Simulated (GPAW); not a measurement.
**Optical spectrum of Mg2NCl, level by level**

Aim: to see which settings the spectrum of Mg2NCl depends on, and what each costs.

Method: DFT, PBE, plane-wave PAW (GPAW data sets), scalar-relativistic, RPA, optical limit, in GPAW 26.7.0.

Report form: the programs' logs are mostly left out.

## (1) Set-up

Symmetry: R-3m, No. 166, trigonal system. Conventional cell: a = 3.321 Å, b = 3.321 Å, c = 18.009 Å, α = 90.00°, β = 90.00°, γ = 120.00°. Nearest to Cl lie 6 Mg at 2.76 Å. Mg has 3 N at 2.17 Å and 3 Cl at 2.76 Å and 3 Mg at 2.79 Å nearest. N has 6 Mg at 2.17 Å nearest. Farther neighbours and most contacts between anions are not listed.

## (2) Ground state

First the ground state: is it a metal or has it a gap?

This step: DFT, PBE, plane-wave PAW (GPAW data sets), scalar-relativistic, ground state (GPAW 26.7.0).

gs.py

```python
from ase import Atoms
from ase.dft.bandgap import bandgap
from gpaw import GPAW, PW, FermiDirac

atoms = Atoms(['Cl', 'Mg', 'Mg', 'N'],
              cell=[[1.660666616095, 0.958786317820, 6.002977000003],
                    [-1.660666616095, 0.958786317820, 6.002977000003],
                    [0.000000000000, -1.917572635690, 6.002976999995]],
              scaled_positions=[[0.000000000000, 0.000000000000, 0.000000000000],
                                [0.777185000000, 0.777185000000, 0.777185000000],
                                [0.222815000000, 0.222815000000, 0.222815000000],
                                [0.500000000000, 0.500000000000, 0.500000000000]],
              pbc=[True, True, True])
atoms.calc = GPAW(mode=PW(450), xc='PBE', kpts={'size': (8, 8, 8), 'gamma': True},
                  occupations=FermiDirac(0.05), maxiter=150, txt='gs.txt')
print('energy (eV)', atoms.get_potential_energy())
print('Fermi level (eV)', atoms.calc.get_fermi_level())
print('valence electrons', atoms.calc.get_number_of_electrons())
print('gap (eV)', bandgap(atoms.calc, output=None)[0])
print('direct gap (eV)', bandgap(atoms.calc, direct=True, output=None)[0])
atoms.calc.write('gs.gpw')
```

Launch:

```console
> OMP_NUM_THREADS=1 python gs.py
```

The job ended after 37 s (1 thread of Intel Xeon 6975P-C (Granite Rapids), shared host; peak memory 0.23 GiB).

Numbers from this step:

| Item | Value |
| --- | --- |
| energy | -16.94 eV |
| Fermi energy | 6.294 eV |
| gap on the k-mesh | 2.162 eV |
| direct gap on the mesh | 2.169 eV |
| electrons | 32 |

There is a gap, 2.16 eV on this mesh (points off the mesh can give less), so no carriers' term is needed.

## (3) Bands for the response

The response needs many more empty bands than the density does.

This step: DFT, PBE, plane-wave PAW (GPAW data sets), scalar-relativistic, bands at fixed density (GPAW 26.7.0).

nscf.py

```python
from ase.dft.bandgap import bandgap
from gpaw import GPAW, FermiDirac

calc = GPAW('gs.gpw').fixed_density(kpts={'size': (10, 10, 10), 'gamma': True}, nbands=51, convergence={'bands': 45},
                                    occupations=FermiDirac(0.001), txt='nscf.txt')
print('gap (eV)', bandgap(calc, output=None)[0])
print('direct gap (eV)', bandgap(calc, direct=True, output=None)[0])
print('top band over the Fermi level (eV)', min(calc.get_eigenvalues(kpt=k)[44] for k in range(len(calc.get_ibz_k_points()))) - calc.get_fermi_level())
calc.write('full.gpw', mode='all')
```

Launch:

```console
> OMP_NUM_THREADS=1 python nscf.py
```

Wall time 2.3 min (1 thread); peak memory 0.36 GiB.

This step gave:

- gap on the k-mesh: 2.161 eV

## (4) Dielectric function, RPA

Local fields let the induced charge screen the field inside the cell, which as a rule lowers ε, most along directions where the density is uneven.

This step: DFT, PBE, plane-wave PAW (GPAW data sets), scalar-relativistic, RPA, optical limit (GPAW 26.7.0).

df.py

```python
from gpaw.response.df import DielectricFunction

df = DielectricFunction('full.gpw', frequencies={'type': 'nonlinear', 'domega0': 0.03, 'omega2': 8},
                        ecut=50,
                        eta=0.15,
                        nbands=45,
                        txt='df.txt')
for direction in ['x', 'z']:
    df.get_dielectric_function(xc='RPA', direction=direction, filename=f'df_{direction}.csv')
```

Launch:

```console
> OMP_NUM_THREADS=1 python df.py
```

Wall time 44 s (1 thread); peak memory 0.32 GiB.

Read-outs, printed or worked out from the files:

```
electronic dielectric constant ε∞, mean over x, y and z (by symmetry where fewer were run) : 4.377
centre of weight of the strongest loss peak in the window                                  : 19.14 eV
```

Sum at mesh points, not converged in k; values under the direct gap are tails of Lorentzian lines. Table of Im ε by photon energy; read off at these points:

| photon energy (eV) | E ∥ x | E ∥ z |
| --- | --- | --- |
| 0.00 | 0 | 0 |
| 0.50 | 0.0149 | 0.0136 |
| 1.00 | 0.0339 | 0.0289 |
| 1.50 | 0.0681 | 0.0481 |
| 2.00 | 0.236 | 0.0760 |
| 2.50 | 0.475 | 0.127 |
| 3.00 | 0.911 | 0.311 |
| 3.50 | 1.01 | 0.942 |
| 4.00 | 1.55 | 1.50 |
| 4.50 | 1.88 | 3.22 |
| 5.00 | 3.19 | 4.22 |
| 5.42 | 3.66 | 7.38 |
| 5.50 | 3.64 | 7.21 |
| 5.92 | 3.83 | 6.92 |
| 6.00 | 3.80 | 7.11 |
| 6.50 | 3.55 | 5.09 |
| 7.00 | 3.05 | 4.59 |
| 7.50 | 4.03 | 4.39 |
| 8.00 | 3.58 | 3.85 |
| 8.50 | 3.67 | 3.57 |
| 9.00 | 3.88 | 3.29 |
| 9.50 | 4.09 | 2.48 |
| 10.00 | 4.45 | 3.16 |
| 10.50 | 3.41 | 2.65 |
| 11.00 | 2.92 | 2.75 |
| 11.50 | 2.87 | 2.37 |
| 12.00 | 2.45 | 1.54 |
| 12.50 | 2.74 | 1.62 |
| 13.00 | 2.60 | 2.29 |
| 13.50 | 2.34 | 2.24 |
| 14.00 | 1.87 | 2.09 |
| 14.50 | 1.57 | 1.53 |
| 15.00 | 1.31 | 0.945 |
| 15.50 | 1.06 | 0.961 |
| 16.00 | 0.891 | 0.914 |
| 16.50 | 0.881 | 0.717 |
| 17.00 | 0.837 | 0.564 |
| 17.50 | 0.611 | 0.613 |
| 18.00 | 0.539 | 0.589 |
| 18.50 | 0.574 | 0.481 |
| 19.00 | 0.483 | 0.383 |
| 19.50 | 0.453 | 0.364 |
| 20.00 | 0.330 | 0.389 |
| 20.50 | 0.327 | 0.429 |
| 21.00 | 0.352 | 0.373 |
| 21.50 | 0.324 | 0.328 |
| 22.00 | 0.292 | 0.299 |
| 22.50 | 0.338 | 0.362 |
| 23.00 | 0.395 | 0.371 |
| 23.50 | 0.365 | 0.338 |
| 24.00 | 0.388 | 0.314 |
| 24.50 | 0.361 | 0.291 |
| 25.00 | 0.334 | 0.258 |
| 25.50 | 0.326 | 0.263 |
| 26.00 | 0.325 | 0.253 |
| 26.50 | 0.315 | 0.247 |
| 27.00 | 0.334 | 0.307 |

The most distinct maxima of the Im ε (E ∥ x) lie at 5.9, 7.6 and 10.0 eV, the highest at 9.96 eV. 

## (5) Local-field cutoff, 100 eV

The size of the dielectric matrix is changed.

df.py

```python
from gpaw.response.df import DielectricFunction

df = DielectricFunction('full.gpw', frequencies={'type': 'nonlinear', 'domega0': 0.03, 'omega2': 8},
                        ecut=100,
                        eta=0.15,
                        nbands=45,
                        txt='df.txt')
for direction in ['z']:
    df.get_dielectric_function(xc='RPA', direction=direction, filename=f'df_{direction}.csv')
```

Launch:

```console
> OMP_NUM_THREADS=1 python df.py
```

It took 47 s on 1 thread; peak memory 0.75 GiB.

Numbers from this step:

```
centre of weight of the main loss peak, E along z : 18.65 eV
electronic dielectric constant ε∞ along z         : 4.539
```

The runs together. The Im ε by photon energy; read off at these points:

| photon energy (eV) | base run | local-field cutoff, 100 eV |
| --- | --- | --- |
| 0.00 | 0 | 0 |
| 0.50 | 0.0136 | 0.0132 |
| 1.00 | 0.0289 | 0.0279 |
| 1.50 | 0.0481 | 0.0464 |
| 2.00 | 0.0760 | 0.0732 |
| 2.50 | 0.127 | 0.121 |
| 3.00 | 0.311 | 0.297 |
| 3.50 | 0.942 | 0.889 |
| 4.00 | 1.50 | 1.41 |
| 4.50 | 3.22 | 2.97 |
| 5.00 | 4.22 | 3.91 |
| 5.42 | 7.38 | 6.98 |
| 5.50 | 7.21 | 6.91 |
| 6.00 | 7.11 | 7.10 |
| 6.50 | 5.09 | 5.33 |
| 7.00 | 4.59 | 4.72 |
| 7.50 | 4.39 | 4.42 |
| 8.00 | 3.85 | 3.90 |
| 8.50 | 3.57 | 3.61 |
| 9.00 | 3.29 | 3.32 |
| 9.50 | 2.48 | 2.49 |
| 10.00 | 3.16 | 3.19 |
| 10.17 | 3.25 | 3.29 |
| 10.50 | 2.65 | 2.68 |
| 11.00 | 2.75 | 2.78 |
| 11.50 | 2.37 | 2.38 |
| 12.00 | 1.54 | 1.55 |
| 12.50 | 1.62 | 1.61 |
| 13.00 | 2.29 | 2.28 |
| 13.08 | 2.39 | 2.39 |
| 13.50 | 2.24 | 2.23 |
| 14.00 | 2.09 | 2.05 |
| 14.50 | 1.53 | 1.54 |
| 15.00 | 0.945 | 0.953 |
| 15.50 | 0.961 | 0.962 |
| 16.00 | 0.914 | 0.917 |
| 16.50 | 0.717 | 0.724 |
| 17.00 | 0.564 | 0.564 |
| 17.50 | 0.613 | 0.613 |
| 18.00 | 0.589 | 0.605 |
| 18.50 | 0.481 | 0.490 |
| 19.00 | 0.383 | 0.386 |
| 19.50 | 0.364 | 0.366 |
| 20.00 | 0.389 | 0.390 |
| 20.50 | 0.429 | 0.431 |
| 21.00 | 0.373 | 0.376 |
| 21.50 | 0.328 | 0.331 |
| 22.00 | 0.299 | 0.299 |
| 22.50 | 0.362 | 0.356 |
| 23.00 | 0.371 | 0.374 |
| 23.50 | 0.338 | 0.332 |
| 24.00 | 0.314 | 0.308 |
| 24.50 | 0.291 | 0.285 |
| 25.00 | 0.258 | 0.250 |
| 25.50 | 0.263 | 0.259 |
| 26.00 | 0.253 | 0.252 |
| 26.50 | 0.247 | 0.243 |
| 27.00 | 0.307 | 0.304 |

ε∞ along z goes from 4.58 to 4.54, at about the same cost with the bands' step included (this step alone took 47 s, against 44 s). The two runs hold different numbers of directions, so their times don't compare closely.

## (6) A changed input

In this try the input is made faulty on purpose, to show what that does.

df.py

```python
from gpaw.response.df import DielectricFunction

df = DielectricFunction('full.gpw', frequencies={'type': 'nonlinear', 'domega0': 0.03, 'omega2': 8},
                        ecut=50,
                        eta=2.0,
                        nbands=45,
                        txt='df.txt')
for direction in ['x']:
    df.get_dielectric_function(xc='RPA', direction=direction, filename=f'df_{direction}.csv')
```

Launch:

```console
> OMP_NUM_THREADS=1 python df.py
```

Elapsed: 44 s, on 1 thread; peak memory 0.32 GiB.

The run finished. A setting was moved off its sound value on purpose, so it serves as a test and not as the result.

The fault put into the input: a broadening of electronvolts.

The base run's input doesn't have this fault.

ε∞ along x goes from 4.27 to 3.97 and the centre of weight of the strongest loss peak goes from 19.1 to 20.1 eV, at about the same cost with the bands' step included (this step alone took 44 s, against 44 s). The lines are 2 eV wide here and 0.15 eV there, which moves peaks by itself.

The runs together. Table of Im ε by photon energy; read off at these points:

| photon energy (eV) | sound run | this run |
| --- | --- | --- |
| 0.0 | 0 | 0 |
| 1.0 | 0.0339 | 0.264 |
| 2.0 | 0.236 | 0.584 |
| 3.0 | 0.911 | 0.987 |
| 4.0 | 1.55 | 1.47 |
| 5.0 | 3.19 | 1.97 |
| 6.0 | 3.80 | 2.34 |
| 7.0 | 3.05 | 2.57 |
| 7.6 | 4.10 | 2.66 |
| 8.0 | 3.58 | 2.70 |
| 9.0 | 3.88 | 2.76 |
| 10.0 | 4.45 | 2.69 |
| 11.0 | 2.92 | 2.48 |
| 12.0 | 2.45 | 2.23 |
| 13.0 | 2.60 | 1.97 |
| 14.0 | 1.87 | 1.68 |
| 15.0 | 1.31 | 1.38 |
| 16.0 | 0.891 | 1.13 |
| 17.0 | 0.837 | 0.926 |
| 18.0 | 0.539 | 0.768 |
| 19.0 | 0.483 | 0.646 |
| 20.0 | 0.330 | 0.553 |
| 21.0 | 0.352 | 0.488 |
| 22.0 | 0.292 | 0.446 |
| 23.0 | 0.395 | 0.420 |
| 24.0 | 0.388 | 0.397 |
| 25.0 | 0.334 | 0.374 |
| 26.0 | 0.325 | 0.350 |
| 27.0 | 0.334 | 0.328 |

## (7) Fewer bands

The geometry of step 4 again, with the band count changed.

How many empty bands does the window need?

Edit df.py of step 6 so:

```diff
@@ -4,4 +4,4 @@
                         ecut=50,
-                        eta=2.0,
-                        nbands=45,
+                        eta=0.15,
+                        nbands=25,
                         txt='df.txt')
```

Launch:

```console
> OMP_NUM_THREADS=1 python df.py
```

Run time: 21 s. Hardware: 1 thread; peak memory 0.31 GiB.

This step gave:

* electronic dielectric constant ε∞ along x: 4.190

The runs together. The Im ε by photon energy; read off at these points:

```
photon energy (eV)  base run  fewer bands
               0.0         0            0
               1.0    0.0339       0.0338
               2.0     0.236        0.235
               3.0     0.911        0.906
               4.0      1.55         1.54
               5.0      3.19         3.18
               6.0      3.80         3.81
               7.0      3.05         3.07
               7.6      4.10         4.13
               8.0      3.58         3.59
               9.0      3.88         3.80
              10.0      4.45         4.37
              11.0      2.92            -
              12.0      2.45            -
              13.0      2.60            -
              14.0      1.87            -
              15.0      1.31            -
              16.0     0.891            -
              17.0     0.837            -
              18.0     0.539            -
              19.0     0.483            -
              20.0     0.330            -
              21.0     0.352            -
              22.0     0.292            -
              23.0     0.395            -
              24.0     0.388            -
              25.0     0.334            -
              26.0     0.325            -
              27.0     0.334            -
```

ε∞ along x goes from 4.27 to 4.19, at about the same cost with the bands' step included (this step alone took 21 s, against 44 s). The two runs hold different numbers of directions, so their times don't compare closely.

## (8) Bootstrap kernel with scissors of 1.5 eV

The bootstrap kernel takes its long-range strength from the dielectric function itself, with no typed parameter.

This step: DFT, PBE, plane-wave PAW (GPAW data sets), scalar-relativistic, linear-response TDDFT with the bootstrap kernel, optical limit (GPAW 26.7.0).

df.py

```python
from gpaw.response.df import DielectricFunction

df = DielectricFunction('full.gpw', frequencies={'type': 'nonlinear', 'domega0': 0.03, 'omega2': 8},
                        ecut=50,
                        eta=0.15,
                        nbands=45,
                        eshift=1.5,
                        txt='df.txt')
for direction in ['x']:
    df.get_dielectric_function(xc='Bootstrap', direction=direction, filename=f'df_{direction}.csv')
```

Launch:

```console
> OMP_NUM_THREADS=1 python df.py
```

Elapsed: 45 s, on 1 thread; peak memory 0.32 GiB.

Numbers from this step:

```
electronic dielectric constant ε∞ along x                 : 4.416
centre of weight of the strongest loss peak in the window : 20.51 eV
```

The Im ε has structure finer than the step of the table below, so its rows give means over 1 eV, whole bins alone (the curve runs from 0 to 27.1 eV). Peaks (eV: height): base run 5.9: 3.83, 7.6: 4.11, 10.0: 4.49; bootstrap kernel with scissors of 1.5 eV 6.7: 6.28, 9.0: 5.10.

The runs together. Im ε against photon energy; means over each step:

| photon energy (eV) | base run | bootstrap kernel with scissors of 1.5 eV |
| --- | --- | --- |
| 1 | 0.0362 | 0.0210 |
| 2 | 0.298 | 0.0528 |
| 3 | 0.831 | 0.171 |
| 4 | 1.46 | 1.19 |
| 5 | 3.20 | 2.14 |
| 6 | 3.72 | 4.62 |
| 7 | 3.26 | 5.66 |
| 8 | 3.71 | 4.38 |
| 9 | 3.92 | 4.45 |
| 10 | 4.17 | 4.22 |
| 11 | 3.02 | 4.14 |
| 12 | 2.57 | 2.96 |
| 13 | 2.57 | 2.34 |
| 14 | 1.90 | 2.29 |
| 15 | 1.34 | 1.81 |
| 16 | 0.912 | 1.25 |
| 17 | 0.787 | 0.873 |
| 18 | 0.562 | 0.739 |
| 19 | 0.495 | 0.542 |
| 20 | 0.356 | 0.478 |
| 21 | 0.346 | 0.382 |
| 22 | 0.306 | 0.305 |
| 23 | 0.375 | 0.302 |
| 24 | 0.376 | 0.329 |
| 25 | 0.339 | 0.362 |
| 26 | 0.322 | 0.347 |

ε∞ along x goes from 4.27 to 4.42 and the centre of weight of the strongest loss peak goes from 19.1 to 20.5 eV, at about the same cost with the bands' step included (this step alone took 45 s, against 44 s). Kernel and scissors change together here, so their effects are mixed. The two runs hold different numbers of directions, so their times don't compare closely.

## (9) Coarser mesh, 4×4×4

The spectrum is a sum over the zone, so the mesh is the first thing to converge.

This step: DFT, PBE, plane-wave PAW (GPAW data sets), scalar-relativistic, bands at fixed density (GPAW 26.7.0).

Edit nscf.py of step 3 so:

```diff
@@ -3,3 +3,3 @@
 
-calc = GPAW('gs.gpw').fixed_density(kpts={'size': (10, 10, 10), 'gamma': True}, nbands=51, convergence={'bands': 45},
+calc = GPAW('gs.gpw').fixed_density(kpts={'size': (4, 4, 4), 'gamma': True}, nbands=51, convergence={'bands': 45},
                                     occupations=FermiDirac(0.001), txt='nscf.txt')
```

Launch:

```console
> OMP_NUM_THREADS=1 python nscf.py
```

It took 17 s on 1 thread; peak memory 0.22 GiB.

This step gave:

```
gap on the k-mesh : 2.169 eV
```

Against step 3 (now k-mesh 4×4×4), the gap on the k-mesh goes from 2.16 to 2.17 eV.

## (10) Dielectric function on the coarser mesh, 4×4×4

A change of the response mesh tests the sum over the zone.

This step: DFT, PBE, plane-wave PAW (GPAW data sets), scalar-relativistic, RPA, optical limit (GPAW 26.7.0).

df.py

```python
from gpaw.response.df import DielectricFunction

df = DielectricFunction('full.gpw', frequencies={'type': 'nonlinear', 'domega0': 0.03, 'omega2': 8},
                        ecut=50,
                        eta=0.15,
                        nbands=45,
                        txt='df.txt')
for direction in ['x']:
    df.get_dielectric_function(xc='RPA', direction=direction, filename=f'df_{direction}.csv')
```

Launch:

```console
> OMP_NUM_THREADS=1 python df.py
```

Run time: 6.1 s. Hardware: 1 thread; peak memory 0.31 GiB.

Numbers from this step:

* electronic dielectric constant ε∞ along x: 5.052
* centre of weight of the strongest loss peak in the window: 19.44 eV

The sum runs over mesh points 0.55 Å⁻¹ apart with no interpolation, so peaks are partly noise of the mesh and static values carry its error.

The Im ε has structure finer than the step of the table below, so its rows give means over 1 eV, whole bins alone (the curve runs from 0 to 27.1 eV). Peaks (eV: height): base run 5.9: 3.83, 7.6: 4.11, 10.0: 4.49; dielectric function on the coarser mesh, 4×4×4 4.4: 5.23, 5.4: 5.33, 6.5: 5.20, 7.6: 5.44, 8.6: 4.48, 9.6: 5.18, 10.1: 4.52.

The runs together. The Im ε by photon energy; means over each step:

```
photon energy (eV)  base run  dielectric function on the coarser mesh, 4×4×4
                 1    0.0362                                          0.0942
                 2     0.298                                            1.38
                 3     0.831                                            1.53
                 4      1.46                                            1.97
                 5      3.20                                            4.33
                 6      3.72                                            3.28
                 7      3.26                                            4.53
                 8      3.71                                            3.73
                 9      3.92                                            4.06
                10      4.17                                            4.33
                11      3.02                                            2.35
                12      2.57                                            2.17
                13      2.57                                            2.51
                14      1.90                                            2.12
                15      1.34                                            1.37
                16     0.912                                            1.19
                17     0.787                                           0.944
                18     0.562                                           0.540
                19     0.495                                           0.361
                20     0.356                                           0.360
                21     0.346                                           0.210
                22     0.306                                           0.262
                23     0.375                                           0.408
                24     0.376                                           0.413
                25     0.339                                           0.381
                26     0.322                                           0.357
```

ε∞ along x goes from 4.27 to 5.05 and the centre of weight of the strongest loss peak goes from 19.1 to 19.4 eV, in 12 % of the base run's time with the bands' step included (this step alone took 6.1 s, against 44 s). The two runs hold different numbers of directions, so their times don't compare closely.

## (11) The ladder

Missteps, static runs and runs along another axis are left out of this table.

Times include the step that made the bands; memory is that of the last step alone.

Times are for 1 thread of Intel Xeon 6975P-C (Granite Rapids), shared host. The runs compared:

| no. | run | electronic dielectric constant ε∞ along x | time | memory (GiB) |
| --- | --- | --- | --- | --- |
| 1 | dielectric function, RPA | 4.274 | 3.1 min | 0.32 |
| 2 | fewer bands | 4.190 | 2.7 min | 0.31 |
| 3 | bootstrap kernel with scissors of 1.5 eV | 4.416 | 3.1 min | 0.32 |
| 4 | dielectric function on the coarser mesh, 4×4×4 | 5.052 | 23 s | 0.31 |

## (12) What came out

```yaml
electronic_dielectric_constant_eps_infinity_mean_over_x_y_and_z_by_symmetry_where_fewer_were_run_rpa: 4.38
centre_of_weight_of_the_strongest_loss_peak_in_the_window_first_axis: 19.1 eV
```

What this shows: ε∞, missteps apart, moves most in “dielectric function on the coarser mesh, 4×4×4, E ∥ x” (+18 %), “bootstrap kernel with scissors of 1.5 eV, E ∥ x” (+3 %) and “fewer bands, E ∥ x” (-2 %). It changes by under 1 % in “local-field cutoff, 100 eV, E ∥ z”. On the mesh the gap is 2.16 eV and the least direct gap 2.17 eV. Across the runs of step 11 the electronic dielectric constant ε∞ along x runs from 4.19 (fewer bands) to 5.05 (dielectric function on the coarser mesh, 4×4×4), while the wall time spans a factor of 8.2. In the base spectrum excitons and phonon-assisted transitions are missing; PBE gaps are as a rule too small, which pulls the onset down and ε∞ up. Long-range and bootstrap kernels model the attraction of electron and hole only roughly. The curves end at 27 eV, about where the summed bands run out. In the base run the sum runs over mesh points 0.22 Å⁻¹ apart with no interpolation, so peaks are partly noise of the mesh and static values carry its error.

[Machine, clock and banner lines and Python warnings are left out of the logs.]

[Logs are printed without paths, hosts, clocks, repeated set-up lines and the standing remarks that a program may print on its own settings, such as how far it seeks lower states.]

[Hosts, paths, dates, database ids (printed as entryN), source tags and the programs' standing remarks are cut or masked in the printed files.]
